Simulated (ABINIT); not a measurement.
# SnSe2 (P-3m1): one start, several treatments of the self-energy

Wanted: the gap of SnSe2 (P-3m1) under several approximations, with cost.

Calculated with ABINIT 10.8.3; PBE and many-body steps on it, plane waves.

**The experiments to reproduce.**

- Gap 1.21 ± 0.04 eV: quasiparticle gap from STS band edges on large flat area; scanning tunneling spectroscopy, log dI/dV edge fit; 77.6 K; bulk crystal (n-type SnSe2 region of partially converted crystal) (“Lateral heterostructures formed by thermally converting n-type SnSe2 to p-type SnSe”, 2018, arxiv:1804.01202).

- Gap 1 eV: indirect gap from optical absorption (approximate); optical absorption; bulk crystal (quoted in “Lateral heterostructures formed by thermally converting n-type SnSe2 to p-type SnSe”, 2018, arxiv:1804.01202).

- Gap 1.207 eV: direct band-edge excitonic transition; piezoreflectance; 300 K; bulk crystal (CVT-grown single crystal) (“Temperature Dependent Excitonic Transition Energy and Enhanced Electron-Phonon Coupling in Layered Ternary SnS2-xSex Semiconductors with Fully Tunable Stoichiometry”, 2021, pmc:8069899).

### 1. The starting structure

The structure is trigonal, space group P-3m1 (No. 164). Conventional cell: a = 3.811 Å, b = 3.811 Å, c = 6.136 Å, α = 90.00°, β = 90.00°, γ = 120.00°. Sn has 6 Se at 2.68 Å nearest. Nearest to Se lie 3 Sn at 2.68 Å. Farther neighbours and most contacts between anions are not listed.

The cell and positions come from the Crystallography Open Database and are kept as given unless a step says otherwise.

### 2. Empty states on the mesh, 3×3×2 mesh, 291 bands

This step: ABINIT 10.8.3; DFT, PBE, plane waves, norm-conserving pseudopotentials.

The sums over transitions need many empty states on a uniform mesh; this step solves for them.

The input, run.abi:

```
acell 3*1.0 Angstrom
rprim 
  3.810999999987 0.000000000003 0.000000000000
  -1.905499999996 3.300422813810 0.000000000000
  0.000000000000 0.000000000000 6.136000000000
ntypat 2
znucl 50 34
natom 3
typat 1 2 2
xred 
  0.000000000000 0.000000000000 0.000000000000
  0.333333333333 0.666666666667 0.249000000000
  0.666666666667 0.333333333333 0.751000000000
pp_dirpath "pseudos"
pseudos "Sn.upf, Se.upf"
ecut 48
ngkpt 3 3 2
nshiftk 1
shiftk 0 0 0
kptopt 1
chksymbreak 0
iscf -2
irdden 1
istwfk *1
nband 291
nbdbuf 26
tolwfr 1e-09
nstep 60
prtvol 0
indata_prefix "in"
outdata_prefix "out"
tmpdata_prefix "tmp"
```

On the command line:

```
> OMP_NUM_THREADS=1 mpirun -n 6 abinit run.abi > log
```

Numbers of over 12 decimals in the logs are rounded to 6 here.

Output:

```text
.Version 10.8.3 of ABINIT. v10.8.2 released Aug 2026.

 Symmetries : space group P-3 m 1 (#164); Bravais hP (primitive hexag.)
[... echo of the input left out ...]
== DATASET  1 ==================================================================
-   mpi_nproc: 6, omp_nthreads: 1 (-1 if OMP is not activated)

--- !DatasetInfo
iteration_state: {dtset: 1, }
dimensions: {natom: 3, nkpt: 6, mband: 291, nsppol: 1, nspinor: 1, nspden: 1, mpw: 8305, }
cutoff_energies: {ecut:  48.0, pawecutdg:  -1.0, }
[...]
4.35004    4.35038    4.35038    4.35909    4.35909    4.43254    4.43254    4.44915
   4.48222    4.48735    4.48736    4.50070    4.50472    4.50474    4.55178    4.57330
   4.57703    4.57977    4.59357
 prteigrs : prtvol=0 or 1, do not print more k-points.

== END DATASET(S) ==============================================================
================================================================================

 -outvars: echo values of variables after computation  --------
            nband         291
             nkpt           6
          spgroup         164
 [... the other variables as echoed above ...]

 Calculation completed.
```

Elapsed: 2.5 min, on 6 MPI ranks of Arm Neoverse V2, shared host; peak memory 0.74 GiB; 15 min of CPU time.

This step gave:

* gap: 1.100 eV
* k of the valence top: 0, 0, 0
* k of the conduction bottom: 0, 0, 0
* least direct gap: 1.100 eV
* k points computed: 6
* lowest point of the top converged band, above the valence top: 109.4249 eV

On this mesh the gap is 1.100 eV.

The density comes from a self-consistent run that is not shown.

### 3. Screening, 3×3×2 mesh, 265 bands, screening to 190.5 eV

The RPA dielectric matrix is built and inverted for each q.

This step: RPA screening on PBE, plane waves, norm-conserving pseudopotentials.

run.abi, as its differences from that of step 2:

```diff
@@ -21,10 +21,11 @@
 chksymbreak 0
-iscf -2
-irdden 1
 istwfk *1
-nband 291
-nbdbuf 26
-tolwfr 1e-09
-nstep 60
-prtvol 0
+occopt 1
+irdwfk 1
+optdriver 3
+nband 265
+ecuteps 7
+inclvkb 2
+awtr 1
+symchi 1
 indata_prefix "in"
```

On the command line:

```
> OMP_NUM_THREADS=1 mpirun -n 8 abinit run.abi > log
```

Output:

```text
.Version 10.8.3 of ABINIT. v10.8.2 released Aug 2026.

 Symmetries : space group P-3 m 1 (#164); Bravais hP (primitive hexag.)
[... echo of the input left out ...]
== DATASET  1 ==================================================================
-   mpi_nproc: 8, omp_nthreads: 1 (-1 if OMP is not activated)

--- !DatasetInfo
iteration_state: {dtset: 1, }
dimensions: {natom: 3, nkpt: 6, mband: 265, nsppol: 1, nspinor: 1, nspden: 1, mpw: 8305, }
cutoff_energies: {ecut:  48.0, pawecutdg:  -1.0, }
electrons: {nelect:   7.00000000E+01, charge:   0.00000000E+00, occopt:   1.00000000E+00, tsmear:   1.00000000E-02, }

 SCREENING: Calculation of the susceptibility and dielectric matrices

 Based on a program developped by R.W. Godby, V. Olevano, G. Onida, and L. Reining.
 Incorporated in ABINIT by V. Olevano, G.-M. Rignanese, and M. Torrent.
.Using double precision arithmetic ; gwpc =  8

[... cell and pseudopotentials left out ...]
--------------------------------------------------------------------------------

 ==== K-mesh for the wavefunctions ====
 Number of points in the irreducible wedge :     6
[... list of points left out ...]
 Together with 12 symmetry operations and time-reversal symmetry
 yields    18 points in the full Brillouin Zone.

 ==== Q-mesh for the screening function ====
 Number of points in the irreducible wedge :     6
[... list of points left out ...]
 Together with 12 symmetry operations and time-reversal symmetry
 yields    18 points in the full Brillouin Zone.

 setmesh: FFT mesh size selected  =    27x   27x   50
          total number of points  =        36450

 vcoul_init : cutoff-mode = AUXILIARY_FUNCTION
 q-points for optical limit:   1
     1)      0.000010    0.000020    0.000030

- screening: taking advantage of time-reversal symmetry
- Maximum band index for partially occupied states nbvw = 35
- Remaining bands to be divided among processors   nbcw = 230
- Number of bands treated by each node ~28

 Number of electrons calculated from density =   70.0000; Expected =   70.0000
 average of density, n =  0.134403
 r_s =    1.2111
 omega_plasma =   35.3638 [eV]

 calculating chi0 at frequencies [eV] :
  1    0.000000E+00    0.000000E+00
  2    0.000000E+00    3.536384E+01

--------------------------------------------------------------------------------
  q-point number  1        q = ( 0.000000, 0.000000, 0.000000) [r.l.u.]
--------------------------------------------------------------------------------
[... chi0 elements left out ...]
 For q-point:  0.000010 0.000020 0.000030
  dielectric constant =  19.5707
  dielectric constant without local fields =  22.2874

  Average fulfillment of the sum rule on Im[epsilon] for q-point    1 :     54.69  [%]
[... wings left out ...]
  q-point number  2        q = ( 0.333333, 0.000000, 0.000000) [r.l.u.]
--------------------------------------------------------------------------------
[... chi0 elements left out ...]
  Average fulfillment of the sum rule on Im[epsilon] for q-point    2 :     57.45  [%]

 [... 4 further q-points ...]
```

Wall time 2 min (8 MPI ranks); peak memory 2.9 GiB.

This step gave:

```
ε∞ with local fields, on this mesh, along the program's q direction : 19.57
the same without local fields                                       : 22.29
plasma frequency                                                    : 35.36 eV
plane waves in the screening matrix                                 : 463
```

Local fields lower ε∞ by 12 %. On a Γ-centred mesh this coarse the value itself is usually too large, while a short band sum pulls it down.

### 4. G0W0, Godby-Needs plasmon pole

The self-energy is evaluated for the states that the input lists, and the levels follow from it, in one-shot runs by the linearised quasiparticle equation.

This step: G0W0 on PBE, plane waves, norm-conserving pseudopotentials.

run.abi, as its differences from that of step 3:

```diff
@@ -24,8 +24,15 @@
 irdwfk 1
-optdriver 3
+optdriver 4
 nband 265
+gwcalctyp 0
+ecutsigx 48
+symsigma 1
+nkptgw 1
+kptgw 
+  0.0000000000 0.0000000000 0.0000000000
+bdgw 
+  33 37
 ecuteps 7
-inclvkb 2
-awtr 1
-symchi 1
+irdscr 1
+ppmodel 1
 indata_prefix "in"
```

Output:

```text
.Version 10.8.3 of ABINIT. v10.8.2 released Aug 2026.

 Symmetries : space group P-3 m 1 (#164); Bravais hP (primitive hexag.)
[... echo of the input left out ...]
== DATASET  1 ==================================================================
-   mpi_nproc: 8, omp_nthreads: 1 (-1 if OMP is not activated)

--- !DatasetInfo
iteration_state: {dtset: 1, }
dimensions: {natom: 3, nkpt: 6, mband: 265, nsppol: 1, nspinor: 1, nspden: 1, mpw: 8305, }
cutoff_energies: {ecut:  48.0, pawecutdg:  -1.0, }
electrons: {nelect:   7.00000000E+01, charge:   0.00000000E+00, occopt:   1.00000000E+00, tsmear:   1.00000000E-02, }

 SIGMA: Calculation of the GW corrections

 Based on a program developped by R.W. Godby, V. Olevano, G. Onida, and L. Reining.
 Incorporated in ABINIT by V. Olevano, G.-M. Rignanese, and M. Torrent.
.Using double precision arithmetic ; gwpc =  8

[... cell and pseudopotentials left out ...]
--------------------------------------------------------------------------------

 ==== K-mesh for the wavefunctions ====
 Number of points in the irreducible wedge :     6
[... list of points left out ...]
 Together with 12 symmetry operations and time-reversal symmetry
 yields    18 points in the full Brillouin Zone.

 ==== Q-mesh for screening function ====
 Number of points in the irreducible wedge :     6
[... list of points left out ...]
 Together with 12 symmetry operations and time-reversal symmetry
 yields    18 points in the full Brillouin Zone.

 vcoul_init : cutoff-mode = AUXILIARY_FUNCTION
 q-points for optical limit:   1
     1)      0.000010    0.000020    0.000030
 setmesh: FFT mesh size selected  =    40x   40x   75
          total number of points  =       120000

 Number of electrons calculated from density =   70.0000; Expected =   70.0000
 average of density, n =  0.134403
 r_s =    1.2111
 omega_plasma =   35.3638 [eV]

 === KS Band Gaps ===
  >>>> For spin  1
   Minimum direct gap =   1.0998 [eV], located at k-point      :   0.0000  0.0000  0.0000
   Fundamental gap    =   1.0998 [eV], Top of valence bands at :   0.0000  0.0000  0.0000
                                       Bottom of conduction at :   0.0000  0.0000  0.0000
 SIGMA fundamental parameters:
 PLASMON POLE MODEL  1
 number of plane-waves for SigmaX                 8305
 number of plane-waves for SigmaC and W            463
 number of plane-waves for wavefunctions          8305
 number of bands                                   265
 number of independent spin polarizations            1
 number of spinorial components                      1
 number of k-points in IBZ                           6
 number of q-points in IBZ                           6
 number of symmetry operations                      12
 number of k-points in BZ                           18
 number of q-points in BZ                           18
 number of frequencies for dSigma/dE                 9
 frequency step for dSigma/dE [eV]                0.25
 number of omega for Sigma on real axis              0
 max omega for Sigma on real axis  [eV]           0.00
 zcut for avoiding poles [eV]                     0.10

 EPSILON^-1 parameters (SCR file):
 dimension of the eps^-1 matrix on file            463
 dimension of the eps^-1 matrix used               463
 number of plane-waves for wavefunctions          8305
 number of bands                                   265
 number of q-points in IBZ                           6
 number of frequencies                               2
 number of real frequencies                          1
 number of imag frequencies                          1

 matrix elements of self-energy operator (all in [eV])

 Perturbative Calculation

--- !SelfEnergy_ee
iteration_state: {dtset: 1, }
kpoint     : [   0.000,    0.000,    0.000, ]
spin       : 1
KS_gap     :    1.100
QP_gap     :    1.701
Delta_QP_KS:    0.601
data: !SigmaeeData |
     Band     E0 <VxcDFT>   SigX SigC(E0)      Z dSigC/dE  Sig(E)    E-E0       E
       33   5.249 -14.622 -16.811   1.690   0.789  -0.268 -15.015  -0.393   4.856
       34   5.249 -14.622 -16.811   1.690   0.789  -0.268 -15.015  -0.393   4.856
       35   5.637 -14.683 -16.739   1.542   0.792  -0.263 -15.090  -0.407   5.230
       36   6.737 -13.871 -10.050  -3.582   0.808  -0.237 -13.677   0.194   6.930
       37   8.603 -11.502  -7.047  -4.323   0.813  -0.229 -11.395   0.107   8.710

== END DATASET(S) ==============================================================
================================================================================

 -outvars: echo values of variables after computation  --------
           etotal      0.0000000000E+00
            nband         265
             nkpt           6
          spgroup         164
 [... the other variables as echoed above ...]

 Calculation completed.
```

Wall time 12 s (8 MPI ranks); peak memory 2.4 GiB; 99 s of CPU time.

This step gave:

- G0W0 gap on the points computed: 1.700 eV
- starting gap on the mesh: 1.100 eV
- k of the valence top: 0, 0, 0
- k of the conduction bottom: 0, 0, 0
- Z at the valence top: 0.792
- Z at the conduction bottom: 0.808
- least direct G0W0 gap on the computed points: 1.700 eV

The gap on the mesh goes from 1.10 eV to 1.70 eV, a correction of +0.60 eV.

### 5. G0W0, Hybertsen-Louie plasmon pole

run.abi, as its differences from that of step 4:

```diff
@@ -36,3 +36,3 @@
 irdscr 1
-ppmodel 1
+ppmodel 2
 indata_prefix "in"
```

Output:

```text
.Version 10.8.3 of ABINIT. v10.8.2 released Aug 2026.

 Symmetries : space group P-3 m 1 (#164); Bravais hP (primitive hexag.)
[... echo of the input left out ...]
== DATASET  1 ==================================================================
-   mpi_nproc: 8, omp_nthreads: 1 (-1 if OMP is not activated)

--- !DatasetInfo
iteration_state: {dtset: 1, }
dimensions: {natom: 3, nkpt: 6, mband: 265, nsppol: 1, nspinor: 1, nspden: 1, mpw: 8305, }
cutoff_energies: {ecut:  48.0, pawecutdg:  -1.0, }
electrons: {nelect:   7.00000000E+01, charge:   0.00000000E+00, occopt:   1.00000000E+00, tsmear:   1.00000000E-02, }

 SIGMA: Calculation of the GW corrections

 Based on a program developped by R.W. Godby, V. Olevano, G. Onida, and L. Reining.
 Incorporated in ABINIT by V. Olevano, G.-M. Rignanese, and M. Torrent.
.Using double precision arithmetic ; gwpc =  8

[... cell and pseudopotentials left out ...]
--------------------------------------------------------------------------------

 ==== K-mesh for the wavefunctions ====
 Number of points in the irreducible wedge :     6
[... list of points left out ...]
 Together with 12 symmetry operations and time-reversal symmetry
 yields    18 points in the full Brillouin Zone.

 ==== Q-mesh for screening function ====
 Number of points in the irreducible wedge :     6
[... list of points left out ...]
 Together with 12 symmetry operations and time-reversal symmetry
 yields    18 points in the full Brillouin Zone.

 vcoul_init : cutoff-mode = AUXILIARY_FUNCTION
 q-points for optical limit:   1
     1)      0.000010    0.000020    0.000030
 setmesh: FFT mesh size selected  =    40x   40x   75
          total number of points  =       120000

 Number of electrons calculated from density =   70.0000; Expected =   70.0000
[...]
number of q-points in IBZ                           6
 number of symmetry operations                      12
 number of k-points in BZ                           18
 number of q-points in BZ                           18
 number of frequencies for dSigma/dE                 9
 frequency step for dSigma/dE [eV]                0.25
 number of omega for Sigma on real axis              0
 max omega for Sigma on real axis  [eV]           0.00
 zcut for avoiding poles [eV]                     0.10

 EPSILON^-1 parameters (SCR file):
 dimension of the eps^-1 matrix on file            463
 dimension of the eps^-1 matrix used               463
 number of plane-waves for wavefunctions          8305
 number of bands                                   265
 number of q-points in IBZ                           6
 number of frequencies                               2
 number of real frequencies                          1
 number of imag frequencies                          1

 matrix elements of self-energy operator (all in [eV])

 Perturbative Calculation

--- !SelfEnergy_ee
iteration_state: {dtset: 1, }
kpoint     : [   0.000,    0.000,    0.000, ]
spin       : 1
KS_gap     :    1.100
QP_gap     :    1.800
Delta_QP_KS:    0.701
data: !SigmaeeData |
     Band     E0 <VxcDFT>   SigX SigC(E0)      Z dSigC/dE  Sig(E)    E-E0       E
       33   5.249 -14.622 -16.811   1.027   0.867  -0.153 -15.630  -1.008   4.241
       34   5.249 -14.622 -16.811   1.027   0.867  -0.153 -15.630  -1.009   4.241
       35   5.637 -14.683 -16.739   0.857   0.868  -0.152 -15.724  -1.041   4.595
       36   6.737 -13.871 -10.050  -4.211   0.875  -0.143 -14.212  -0.341   6.396
       37   8.603 -11.502  -7.047  -4.864   0.878  -0.139 -11.862  -0.359   8.244

== END DATASET(S) ==============================================================
================================================================================

 -outvars: echo values of variables after computation  --------
           etotal      0.0000000000E+00
            nband         265
             nkpt           6
          spgroup         164
 [... the other variables as echoed above ...]

 Calculation completed.
```

Run time: 12 s. Hardware: 8 MPI ranks; peak memory 2.3 GiB; 98 s of CPU time.

This step gave:

```yaml
g0w0_gap_on_the_points_computed: 1.801 eV
starting_gap_on_the_mesh: 1.100 eV
k_of_the_valence_top: 0, 0, 0
k_of_the_conduction_bottom: 0, 0, 0
z_at_the_valence_top: 0.868
z_at_the_conduction_bottom: 0.875
least_direct_g0w0_gap_on_the_computed_points: 1.801 eV
```

Against G0W0 in ABINIT (3×3×2 mesh, 265 bands, screening to 190.5 eV, Godby-Needs plasmon pole), the gap moves by +0.101 eV.

### 6. G0W0, von der Linden-Horsch plasmon pole

run.abi, as its differences from that of step 5:

```diff
@@ -36,3 +36,3 @@
 irdscr 1
-ppmodel 2
+ppmodel 3
 indata_prefix "in"
```

Output:

```text
.Version 10.8.3 of ABINIT. v10.8.2 released Aug 2026.

 Symmetries : space group P-3 m 1 (#164); Bravais hP (primitive hexag.)
[... echo of the input left out ...]
== DATASET  1 ==================================================================
-   mpi_nproc: 8, omp_nthreads: 1 (-1 if OMP is not activated)

--- !DatasetInfo
iteration_state: {dtset: 1, }
dimensions: {natom: 3, nkpt: 6, mband: 265, nsppol: 1, nspinor: 1, nspden: 1, mpw: 8305, }
cutoff_energies: {ecut:  48.0, pawecutdg:  -1.0, }
[...]
35   5.637 -14.683 -16.739   0.808   0.868  -0.152 -15.766  -1.083   4.553
       36   6.737 -13.871 -10.050  -4.265   0.882  -0.134 -14.262  -0.391   6.346
       37   8.603 -11.502  -7.047  -5.004   0.889  -0.125 -11.990  -0.488   8.115

== END DATASET(S) ==============================================================
================================================================================

 -outvars: echo values of variables after computation  --------
           etotal      0.0000000000E+00
            nband         265
             nkpt           6
          spgroup         164
 [... the other variables as echoed above ...]

 Calculation completed.
```

The job ended after 11 s (8 MPI ranks; peak memory 1.8 GiB).

This step gave:

```
G0W0 gap on the points computed              : 1.793 eV
starting gap on the mesh                     : 1.100 eV
k of the valence top                         : 0, 0, 0
k of the conduction bottom                   : 0, 0, 0
least direct G0W0 gap on the computed points : 1.793 eV
```

Against G0W0 in ABINIT (3×3×2 mesh, 265 bands, screening to 190.5 eV, Godby-Needs plasmon pole), the gap moves by +0.093 eV.

(Part 1 of 2 ends here.)

[Paths, hosts, dates, memory and timing lines, banners, echoed tables and standing remarks are left out of the program output.]

[Logs are printed without paths, hosts, clocks, repeated set-up lines and the standing remarks that a program may print on its own settings, such as how far it seeks lower states.]

[Runs of the session that timed out or met a known fault of the program may be left out.]

[Hosts, paths, dates, database ids (printed as entryN), source tags and the programs' standing remarks are cut or masked in the printed files.]

[G0W0 gaps are taken among the corrected bands and points alone; a level outside them can change the order at an edge.]

[Where the unnamed code stands beside ABINIT at settings called matched, ABINIT's density can come from a denser mesh and the files from another edition; pairs whose starting gaps differed by over 0.03 eV were left out, so agreement reads better than it is.]
